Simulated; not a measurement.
**Bilayer T-MnBr2: surface electronic structure**

Aim: the bands that angle-resolved photoemission would see on bilayer T-MnBr2, and the vacuum level.

Program: an electronic-structure code. Level of theory: DFT, r2SCAN, plane-wave PAW, default files, scalar-relativistic. Results are calculated unless marked as measured.

Most raw output is cut from this account.

## 1. The starting structure

It takes space group R-3m (No. 166, trigonal). Conventional cell: a = 3.875 Å, b = 3.875 Å, c = 19.810 Å, α = 90.00°, β = 90.00°, γ = 120.00°. Nearest to Br lie 3 Mn at 2.70 Å. Mn has 6 Br at 2.70 Å nearest. Farther neighbours and most contacts between anions are not listed.

## 2. The crystal that the slab is cut from

The crystal itself, as given and without relaxation, is the reference for what the surface changes.

File input.yaml:

```yaml
crystal:
  lattice:
    - [1.9372502327, 1.1184719433, 6.6032031419]
    - [-1.9372502327, 1.1184719433, 6.6032031419]
    - [0.0, -2.2369438867, 6.6032031419]
  atoms:
    - { symbol: Br, position: [0.25739096, 0.25739096, 0.25739096] }
    - { symbol: Br, position: [0.74260904, 0.74260904, 0.74260904] }
    - { symbol: Mn, position: [0.0, 0.0, 0.0], spin: 4.0 }
magnetization:
  spin_polarized: true
kpoints:
  mp_grid: { grid: [8, 8, 8] }
scf:
  occupations: { method: fermi_dirac, width: 0.02 }
  n_extra_bands: 12
hamiltonian:
  xc: r2scan
  pseudopotentials: { kind: paw }
output:
  forces: true
  stress: true
  efg: { contact_densities: true }
  dos:
    projected: true
    de: 0.05
    e_range: [-30, 12]
    nscf_kmesh: { grid: [12, 12, 12] }
```

Command:

```bash
$ dft run input.yaml --threads 4 --pin off --max-ram 12288MiB --backend cpu --events-out ev --progress --plain --runs-dir out
```

The job ended after 21 s (4 threads of Intel Xeon Platinum 8488C (Sapphire Rapids), shared host; peak memory 0.92 GiB).

Numbers from this step:

| Property | Result |
| --- | --- |
| free energy | -9493.4280 eV |
| Fermi energy | 4.972 eV |
| magnetization | 5 μB |
| absolute magnetization | 5.002 μB |
| site moments | 0.08777, 0.08777, 4.524 μB |
| symmetry operations | 12 |
| pressure | -0.06198 GPa |
| gap on the k-mesh | 2.605 eV |
| zero of energy | valence-band maximum |
| share of occupied states in no projected shell | 0.0068 of the occupied states in the window |

The DOS has structure finer than the step of the table below, so its rows give means over 1 eV, whole bins alone (the curve runs from -16.9 to 12.1 eV). Peaks (eV: height): total -14.7: 12.5, -3.7: 10.4, -2.3: 10.4, 3.5: 10.0; Br 4p -4.1: 5.04, -3.7: 5.65, -2.3: 5.54, -1.9: 4.52; Mn 3d -3.7: 4.50, -2.3: 4.69, 3.5: 9.61, 3.9: 5.03; Mn 4s -15.1: 0.337, -4.4: 0.323, 5.2: 1.03, 6.7: 0.726; Mn 4p* 8.5: 4.02, 9.2: 3.43, 9.8: 3.51, 10.3: 3.23.

* holds the states left over by the projection beside any projected weight of its own. DOS against E, zero at the valence-band maximum; means over each step; values in states/eV/cell:

```tsv
E (eV)	total	Br 4p	Mn 3d	Mn 4s	Mn 4p*	Br 4s
-16	0	0	0	0	0	0
-15	3.64	0.0176	0.0435	0.181	0.00139	3.39
-14	0.358	7.7e-4	0.00753	0.00184	1.0e-4	0.347
-13	0	0	0	0	0	0
-12	0	0	0	0	0	0
-11	0	0	0	0	0	0
-10	0	0	0	0	0	0
-9	0	0	0	0	0	0
-8	0	0	0	0	0	0
-7	0	0	0	0	0	0
-6	0	0	0	0	0	0
-5	0.492	0.334	0.0687	0.0788	0.00265	0.00777
-4	4.21	2.84	1.05	0.221	0.0379	0.0582
-3	3.46	2.19	1.19	0.0247	0.0407	0.0184
-2	6.25	3.98	2.17	0.0337	0.0537	0.0168
-1	1.11	0.833	0.267	5.2e-4	0.00921	0.00514
0	1.47	0.929	0.528	3.0e-4	0.00741	0.00669
1	0	0	0	0	0	0
2	0	0	0	0	0	0
3	2.24	0.0509	2.08	0.0136	0.0943	0.00261
4	2.81	0.262	2.41	0.0390	0.0736	0.0273
5	0.954	0.207	0.00193	0.552	0.144	0.0487
6	0.855	0.0702	0.00893	0.217	0.536	0.0229
7	1.90	0.129	0.0202	0.381	1.34	0.0278
8	1.89	0.0305	0.00981	0.0278	1.82	0.00216
9	3.18	0.0362	0.0381	0.0320	3.07	0.00202
10	3.16	0.0279	0.0269	0.0609	3.04	0.00379
11	2.23	0.0140	0.0145	0.0472	2.16	0.00188
```

Simulated valence spectra by photon energy, shown to 13 eV, since a deeper line would dwarf them at some energies; the 100 % can be that line's tail at the edge; this run's widths, added to any smearing of the DOS itself: Gaussian 0.2 eV, Lorentzian 0.2 eV plus 0.08 an eV of depth. The intensity by binding energy, zero at the valence-band maximum; values in % of the maximum within 13 eV:

```tsv
binding energy (eV)	21.2 eV	40.8 eV	1486.7 eV	2150 eV	5414.7 eV
-1.0	2.01	1.75	2.13	2.18	2.38
-0.5	3.69	3.25	3.80	3.87	4.09
0.0	20.1	18.1	20.0	20.2	20.4
0.5	41.2	40.2	41.4	41.5	41.9
1.0	18.0	13.5	17.7	18.1	18.6
1.5	61.7	40.0	59.6	61.2	62.5
2.0	95.4	85.0	94.4	95.1	95.5
2.5	84.1	81.9	84.2	84.4	84.7
3.0	55.6	50.4	55.8	56.3	57.4
3.5	65.9	59.4	66.8	67.6	69.8
4.0	62.6	44.7	63.8	65.9	70.5
4.5	33.6	21.4	35.2	36.8	40.8
5.0	12.7	8.44	13.5	14.2	15.9
5.5	5.09	3.65	5.60	5.87	6.78
6.0	2.87	2.17	3.35	3.55	4.31
6.5	1.90	1.48	2.40	2.58	3.33
7.0	1.37	1.10	1.92	2.10	2.90
7.5	1.04	0.863	1.67	1.86	2.73
8.0	0.820	0.705	1.54	1.74	2.73
8.5	0.665	0.596	1.49	1.73	2.87
9.0	0.551	0.520	1.53	1.80	3.13
9.5	0.465	0.469	1.63	1.96	3.54
10.0	0.398	0.437	1.82	2.21	4.13
10.5	0.344	0.424	2.11	2.60	4.98
11.0	0.301	0.431	2.56	3.18	6.22
11.5	-	0.463	3.25	4.06	8.08
12.0	-	0.534	4.36	5.48	11.0
12.5	-	0.674	6.24	7.88	16.0
```

Maxima picked by a test of local sharpness, so broad peaks and shoulders can be missing; peaks within 0.45 eV of a curve's cut are left out. Valence peaks, by row:

```tsv
photon energy (eV)	binding energy (eV)	height (% of the maximum within 13 eV)	main shell	its share (%)
21.2	3.695	69.61	Br 4p	94.64
21.2	2.195	100	Br 4p	93.38
21.2	0.295	47.91	Br 4p	93.87
40.8	14.7	5.351	Br 4s	80.34
40.8	3.595	60.74	Mn 3d	67.54
40.8	2.245	100	Mn 3d	72.12
40.8	0.345	45.33	Mn 3d	70.36
1487	14.7	63.24	Br 4s	98.32
1487	3.695	70.78	Br 4p	86.18
1487	2.195	100	Br 4p	86.46
1487	0.345	47.82	Br 4p	86.86
2150	14.7	80.3	Br 4s	98.57
2150	3.695	72.03	Br 4p	89.28
2150	2.195	100	Br 4p	91.16
2150	0.345	48	Br 4p	91.22
5415	14.7	165	Br 4s	98.98
5415	3.745	75.31	Br 4p	88.42
5415	2.195	100	Br 4p	94.78
5415	0.345	48.4	Br 4p	94.08
```

Recipe: projected DOS times atomic cross section and asymmetry factor (linear light, 0° from the polarisation), occupied states only, Fermi edge at 20 K, a Lorentzian width of 0.2 eV growing by 0.08 eV per eV of binding energy, and a resolution of 0.2 eV. Curves are cut 10 eV under the photon energy, above any shell that the free atom's threshold puts out of reach, or at the lower edge of the window: 11.2 eV at 21.2 eV, 16.9 eV at 40.8 eV, 16.9 eV at 1486.7 eV, 16.9 eV at 2150 eV and 16.9 eV at 5414.7 eV. Matrix elements of the solid and inelastic losses aren't modelled, nor non-dipole terms, which matter above 3 keV.

Share of each shell in the spectrum's area (%), by photon energy:

```tsv
shell	21.2 eV	40.8 eV	1486.7 eV	2150 eV	5414.7 eV
Br 4s	0.0	3.9	33.3	38.6	56.2
Br 4p	94.7	32.1	59.0	56.7	41.6
Mn 4s	0.1	0.5	1.1	1.2	1.5
Mn 3d	5.2	63.5	6.5	3.4	0.6
```

Cross sections used, in Mb an electron:

```tsv
shell	21.2 eV	40.8 eV	1486.7 eV	2150 eV	5414.7 eV
Br 4s	-	0.062	0.0013	6.3e-4	9.5e-5
Br 4p	3.2	0.20	8.7e-4	3.7e-4	3.2e-5
Mn 4s	0.060	0.059	3.0e-4	1.4e-4	1.8e-5
Mn 3d	1.2	1.7	2.8e-4	7.0e-5	1.6e-6
```

This run is spin-polarised, with a net moment of 5.00 μB a cell.

## 3. Relaxing the atoms

System of this step: MnBr2. The cell holds 6 atoms: 4 Br and 2 Mn. Cell: a = 3.875 Å, b = 3.875 Å, c = 24.612 Å, α = 90.0°, β = 90.0°, γ = 120.0°. It derives from MnBr2. How the cell was made: sheets cut from a layered crystal; 2 sheets. Regions: L1, 1 atom (1 Br); L2, 1 atom (1 Mn); L3, 1 atom (1 Br); rest, 3 atoms (2 Br and 1 Mn). Vacuum lies along c.

Levels and vacuum steps follow bond lengths, so the atoms are relaxed first. A dispersion term is on, which sets the spacing of the sheets.

File input.yaml:

```yaml
crystal:
  lattice:
    - [3.874500465, 0.0, 0.0]
    - [-1.937250233, 3.35541583, 0.0]
    - [0.0, 0.0, 24.6119806511]
  atoms:
    - { symbol: Br, position: [0.0, 0.0, 0.69527036] }
    - { symbol: Mn, position: [0.333333333, 0.666666667, 0.634146114], spin: 4.0 }
    - { symbol: Br, position: [0.666666667, 0.333333333, 0.573021869] }
    - { symbol: Br, position: [0.333333333, 0.666666667, 0.426978131] }
    - { symbol: Mn, position: [0.666666667, 0.333333333, 0.365853886], spin: 4.0 }
    - { symbol: Br, position: [0.0, 0.0, 0.30472964] }
magnetization:
  spin_polarized: true
kpoints:
  mp_grid: { grid: [6, 6, 1] }
scf:
  occupations: { method: fermi_dirac, width: 0.02 }
  n_extra_bands: 8
hamiltonian:
  xc: r2scan
  pseudopotentials: { kind: paw }
  dispersion: d3bj
output:
  forces: true
  write_potential: true
  volumetric_format: []
relax:
  f_tol: 0.03
  max_steps: 45
  cell: { fix: [c, alpha, beta] }
```

Run time: 37 s. Hardware: 4 threads; peak memory 1.5 GiB.

Relaxation path:

```tsv
step	energy less that of the first step (eV)	largest force component (eV/Å)	pressure (GPa)	volume (Å³)
1	0.0000	0.0282	-0.31	319.97
2	-0.0156	0.1204	-0.10	313.04
3	-0.0104	0.1792	0.43	312.29
4	-0.0192	0.0105	0.01	314.14
5*	-0.0183	0.0106	0.01	314.14
```

Relaxation steps marked * repeat the geometry before them on a plane-wave basis chosen anew for their cell, so energy and pressure can jump there. Relaxation step 3 was tried and not accepted.

The run keeps the 12 symmetry operations that it works with, so distortions that break them were not tested.

```tsv
cell as run	before	after	change
a (Å)	3.875	3.839	-0.9 %
b (Å)	3.875	3.839	-0.9 %
```

The atoms that moved most (Å, along periodic axes as changes of fractional coordinates times the final cell, across vacuum about the mean position):

```tsv
atom	dx	dy	dz	length
Br4	0.000	0.000	0.167	0.167
Br3	0.000	0.000	-0.167	0.167
Mn2	0.000	0.000	-0.157	0.157
Mn5	0.000	0.000	0.157	0.157
Br1	0.000	0.000	-0.144	0.144
Br6	0.000	0.000	0.144	0.144
```

Final coordinates:

```xyz
6
Lattice="3.8391 0.0000 0.0000 -1.9195 3.3247 0.0000 0.0000 0.0000 24.6120" Properties=species:S:1:pos:R:3
Br    0.0000    0.0000   16.9681
Mn    0.0000    2.2165   15.4504
Br    1.9195    1.1082   13.9360
Br    0.0000    2.2165   10.6760
Mn    1.9195    1.1082    9.1616
Br    0.0000    0.0000    7.6439
```

Numbers from this step:

```
free energy                                                         : -18987.4567 eV
Fermi energy                                                        : 0.3708 eV
magnetization                                                       : 10.00 μB
absolute magnetization                                              : 10.00 μB
site moments                                                        : 0.09018, 4.513, 0.09080, 0.09080, 4.513, 0.09018 μB
pressure                                                            : 0.01227 GPa
gap on the k-mesh                                                   : 2.543 eV
ionisation potential, upper face                                    : 6.466 eV
upper vacuum level less the lowest empty level (Kohn–Sham affinity) : 3.923 eV
ionisation potential, lower face                                    : 6.466 eV
```

The relaxation ends with a largest force component of 0.011 eV/Å.

(Part 1 of 2 ends here.)

[Logs are printed without paths, hosts, clocks, repeated set-up lines and the standing remarks that a program may print on its own settings, such as how far it seeks lower states.]

[Hosts, paths, dates, database ids (printed as entryN), source tags and the programs' standing remarks are cut or masked in the printed files.]

[Maps of the electrostatic potential energy from the program leave out the sawtooth potential of an applied field or a dipole correction, so their vacuum need not be flat; work functions include it.]
